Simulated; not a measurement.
# Lattice dynamics of Hf (P6_3/mmc, 2 atoms in the cell), part 2 of 2

Task: relax Hf (P6_3/mmc, 2 atoms in the cell), then find its harmonic phonons.

DFT PBEsol, scalar-relativistic, plane waves, PAW.

So far: Set-up; Relaxation. The relaxed cell has a = 3.159, c = 5.000 Å (conventional setting).

## Step 3: Relaxing to small forces for the phonons

Phonons need a cell at rest on their own settings, so the relaxation is repeated with tight tolerances on forces and stress on the k mesh and occupations of the first response run.

Contents of input.yaml:

```yaml
crystal:
  lattice:
    - [3.1587671963, 0.0, 0.0]
    - [-1.5793835982, 2.7355726366, 0.0]
    - [0.0, 0.0, 5.0002085634]
  atoms:
    - { symbol: Hf, position: [0.3333333333, 0.6666666667, 0.25] }
    - { symbol: Hf, position: [0.6666666667, 0.3333333333, 0.75] }
kpoints:
  mp_grid: { grid: [18, 18, 10] }
hamiltonian:
  xc: pbesol
scf:
  occupations: { method: methfessel_paxton, width: 0.2 }
output:
  forces: true
  stress: true
  eigenvalues: true
relax:
  adjacent_minimum: "off"
  f_tol: 0.001
  max_steps: 60
  cell: { stress_tol: 0.01 }
```

The run is started by

```console
> dft run input.yaml --threads 4 --pin off --max-ram 14336MiB --backend cpu --events-out ev --progress --plain --runs-dir out
```

Numbers of over 12 decimals in the logs are rounded to 6 here.

The log of the run:

```text
[...]
Crystal: 2 atoms, lattice volume = 43.207 Å³
Basis set: ecut = 420 eV, 845 PW (Γ), exchange–correlation on 48×48×72 points (8 copies of the dense FFT grid, shifted against one another)
Bands: 32, of which v1, the nominal top of the filled ones, is band 26 counted from 1 (25 counted from 0)
Symmetry: 24 space group operations
[...]
k-points: 222 of 3240
[...]
k-point 221: bands = [... 22 lower, 18.6760, 18.6760, 19.0052, 19.0052, 20.3656, 20.3656, 23.0825, 23.0825, ... 2 higher]
--- Relaxed structure (3 steps of the walk, 3 accepted, 1 SCFs on fresh bases) ---
[...]
cell:  # Å, volume = 43.2090 Å³
    - [3.159549, 2.8874692932532022e-11, 0]
    - [-1.579774, 2.736250, 0]
    - [0, 0, 4.997970]
  atoms:
    - { symbol: Hf, position: [0.333333, 0.666667, 0.25] }
    - { symbol: Hf, position: [0.666667, 0.333333, 0.750000] }
[key lines of the parts left out:]
SCF converged after 4 iterations
Free energy (F): -31196.050178 eV
Fermi energy:    20.533353 eV
P = ⅓ Tr σ = 0.0006 GPa (0.006 kbar)
```

Run time: 14 s. Hardware: 4 threads of Arm Neoverse V1, shared host; peak memory 0.54 GiB.

Little changed from the start: no atom moved by 0.005 Å and no cell edge by 0.1 %.

Numbers from this step:

```
pressure : 5.58e-4 GPa
```

The forces vanish by symmetry and the pressure is 0.001 GPa, within the tolerances set. The cell now holds 21.60 Å³/atom.

## Step 4: Linear response at the zone centre

The zone centre is the only wavevector solved here; it holds the modes that light can see, as far as symmetry allows. No field response is asked, since the mesh shows no gap.

input.yaml, the sections that differ from step 3:

```yaml
crystal:
  lattice:
    - [3.1595489606, 0.0, 0.0]
    - [-1.5797744803, 2.7362496644, 0.0]
    - [0.0, 0.0, 4.9979703984]
  atoms:
    - { symbol: Hf, position: [0.3333333333, 0.6666666667, 0.25] }
    - { symbol: Hf, position: [0.6666666667, 0.3333333333, 0.75] }
output:
  eigenvalues: true
phonons:
  method: dfpt
# kpoints, hamiltonian, scf: as in step 3
# relax: removed
```

The log of the run:

```text
zone centre: on kpoints.mp_grid the ground state, and the responses unless they are solved on pairs of k-points, stand on 546 of the mesh's 3240 k-points, reduced under 4 symmetry operations, with k and −k counted as one. Each operation leaves every solved displacement unchanged or reverses it
[...]
Crystal: 2 atoms, lattice volume = 43.209 Å³
Basis set: ecut = 420 eV, 845 PW (Γ), exchange–correlation on 48×48×72 points (8 copies of the dense FFT grid, shifted against one another)
Bands: 32, of which v1, the nominal top of the filled ones, is band 26 counted from 1 (25 counted from 0)
Symmetry: 24 space group operations
k-points: 546 of 3240 (irreducible under 4 space group operations, time reversal used)
[...]
SCF iter   1: F=—  HF=-31196.049622 eV  |F-HF|=—  |Δ(HF+E_count)|=         —  Δρ=3.22e-3  dr2=2.10e-3  ethr=1.77e-3  ⟨swp⟩=4.0  Hψ=56601  notcnv=0
[...]
SCF iter  10: F=-31196.050178 eV  HF=-31196.050178 eV  |F-HF|=1.09e-11  |Δ(HF+E_count)|=  3.64e-12  S|Δr|=    0.00e0  Δρ=2.76e-8  dr2=2.79e-13  ethr=1.00e-12  ⟨swp⟩=5.6  Hψ=79109  notcnv=0
SCF 1 converged in 10 iterations: F = -31196.050178 eV  dr2 = 2.79e-13
[...]
DFPT response loops at Γ: preconditioner auto → Kerker (q_TF=auto, 2.814 Å⁻¹) (partly filled bands, converged f_vac=0.000); β = 1.00, the filter's whole step (`scf.mixing.beta` (0.50) is not read by the response loops under this deck's `scf.mixing.preconditioner`; to damp them name `kerker` or `kerker_dos`, under which they read `scf.mixing.beta`, and type it under 1.00, their step now; both keys bind the ground state too); Broyden in place of MSR1
SCF converged after 10 iterations
[...]
Free energy (F): -31196.050178 eV
[...]
Internal energy: -31196.054281 eV  (E = F + TS)
E sigma→0 (E₀):  -31196.051204 eV
Entropy (-TS):   0.004103 eV (2.052 meV/atom)
Fermi energy:    20.533354 eV
[...]
--- Band table (eV; the first three rows and the last of 546) ---
  k-point 0: bands = [... 22 lower, 13.0158, 16.6865, 21.3099, 21.6771, 21.6771, 21.9734, 22.5377, 22.5377, ... 2 higher]
  k-point 1: bands = [... 22 lower, 13.1124, 16.6461, 21.1596, 21.6174, 21.6174, 21.8893, 22.4555, 22.4555, ... 2 higher]
  k-point 2: bands = [... 22 lower, 13.3950, 16.4974, 20.8298, 21.5084, 21.5084, 21.6548, 22.2466, 22.2466, ... 2 higher]
  k-point 545: bands = [... 22 lower, 17.7316, 17.7316, 19.7150, 19.7150, 20.4142, 20.4142, 22.7876, 22.7876, ... 2 higher]
--- Phonons (Γ-DFPT): 2 representative perturbations + reference, on 546 of 3240 k-points (Σ response iterations 6) ---
  k mesh reduced under 4 symmetry operations, with k and −k counted as one. Each operation leaves every solved displacement unchanged or reverses it
  ASR residual: 7.870e-6 → 0.000e0 eV/Å²; symmetrization residual: 1.411e-12 eV/Å²
  ASR residual per site (eV/Å²): 7.87e-6 7.87e-6
  Γ frequencies (cm⁻¹): 0.00 0.00 0.00 79.12 79.12 103.42
  non-analytic LO–TO correction: not included (Born effective charges unavailable; polar crystals: no LO–TO splitting at Γ)
```

Wall time 61 s (4 threads); peak memory 2.4 GiB; 3.7 min of CPU time.

The column dr2 measures how far the density is from self-consistency, as an energy; F and HF (Harris–Foulkes) agree once it is small.

This step gave:

```
sum-rule residual before enforcement                    : 7.87e-6 eV/Å²
point group                                             : 6/mmm
highest optical mode at the zone centre (no LO-TO term) : 103.4 cm⁻¹
lowest optical zone-centre mode                         : 79.12 cm⁻¹
```

Patterns of degenerate modes are one choice out of their space. Modes at Γ:

```
mode  frequency (cm⁻¹)  symmetry
   1               0.0  acoustic
   2               0.0  acoustic
   3               0.0  acoustic
   4              79.1       E2g
   5              79.1       E2g
   6             103.4       B1g
```

Displacements in mode 5 (79.1 cm⁻¹), the largest set to 1:
```
Hf1  0.00  1.00  0.00
Hf2  0.00 -1.00  0.00
```

Displacements in mode 6 (103.4 cm⁻¹), the largest set to 1:
```
Hf1  0.00  0.00  1.00
Hf2  0.00  0.00 -1.00
```

Before it was imposed, the acoustic sum rule was missed by 7.9e-6 eV/Å². Small misses are needed for a sound result but don't prove that mesh and cutoff are converged. The lowest optical mode is real, 79.1 cm⁻¹.

## Step 5: Summary of results

| Item | Value |
| --- | --- |
| space group after relaxation (within 0.01 Å) | P6_3/mmc |
| volume per atom | 21.6 Å³ |
| electronic character | no gap on this mesh |
| highest optical mode at the zone centre (no LO-TO term) | 103 cm⁻¹ |
| lowest optical zone-centre mode | 79.1 cm⁻¹ |
| imaginary modes at Γ (the only wavevector solved) | none |

In words: The structure is stable against zone-centre distortions, since no mode there is imaginary; other wavevectors were not solved, so zone-boundary instabilities are untested. The optical modes at Γ span 79 to 103 cm⁻¹. No dispersion was computed. With no gap, or one that is small against the smearing, the frequencies hang on the k mesh and the smearing, most of all near Kohn anomalies. Spin-orbit coupling is left out, which can matter for the heavy elements here. These are harmonic frequencies at zero temperature: anharmonic shifts, linewidths and thermal expansion are left out.

[Logs are printed without paths, hosts, clocks, repeated set-up lines and the standing remarks that a program may print on its own settings, such as how far it seeks lower states.]

[Hosts, paths, dates, database ids (printed as entryN), source tags and the programs' standing remarks are cut or masked in the printed files.]
